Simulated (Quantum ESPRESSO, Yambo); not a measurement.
Planning a run of Yambo 5.3.0 on SrTiO3 (Tausonite). The input:

```
HF_and_locXC
gw0
dyson
ppa
em1d
rim_cut
RandQpts= 1000000
RandGvec= 1 RL
EXXRLvcs= 76 Ry
VXCRLvcs= 304 Ry
Chimod= "HARTREE"
% BndsRnXp
 1 | 176 |
%
NGsBlkXp= 13 Ry
% LongDrXp
 1 | 1 | 1 |
%
% GbndRnge
 1 | 72 |
%
DysSolver= "n"
ExtendOut
PPAPntXp= 27.21138 eV
% QPkrange
 10 | 10 | 19 | 22 |
 1 | 1 | 19 | 22 |
%
GTermKind= "BG"
GTermEn= 40.81708 eV
```

```sh
OMP_NUM_THREADS=1 mpirun -n 4 yambo -F gw6.in -J gw6,gw2_W -C gw6 > gw6.log
```

The stored states that it reads are on a 4×4×4 mesh. Symmetry: Pm-3m, No. 221, cubic system. The conventional cell has a = 3.905 Å, b = 3.905 Å, c = 3.905 Å, α = 90.00°, β = 90.00°, γ = 90.00°. Sr has 12 O at 2.76 Å nearest. Nearest to Ti lie 6 O at 1.95 Å. Nearest to O lie 2 Ti at 1.95 Å and 4 Sr at 2.76 Å. Farther neighbours and most contacts between anions are not listed.

How long will it take on 4 MPI ranks of Intel Xeon 6975P-C (Granite Rapids), shared host, and how much memory?

It took 57 s; on shared hardware allow 29 s to 1.9 min. Peak host memory was 1.7 GiB.

The screening grows as filled bands × empty bands × pairs of k points, times the square of the screening basis for the matrix.

[Paths, hosts, dates, memory and timing lines, banners, echoed tables and standing remarks are left out of the program output.]

[Logs are printed without paths, hosts, clocks, repeated set-up lines and the standing remarks that a program may print on its own settings, such as how far it seeks lower states.]

[Runs of the session that timed out or met a known fault of the program may be left out.]

[Hosts, paths, dates, database ids (printed as entryN), source tags and the programs' standing remarks are cut or masked in the printed files.]

[This study's Quantum ESPRESSO runs used version 7.5.]
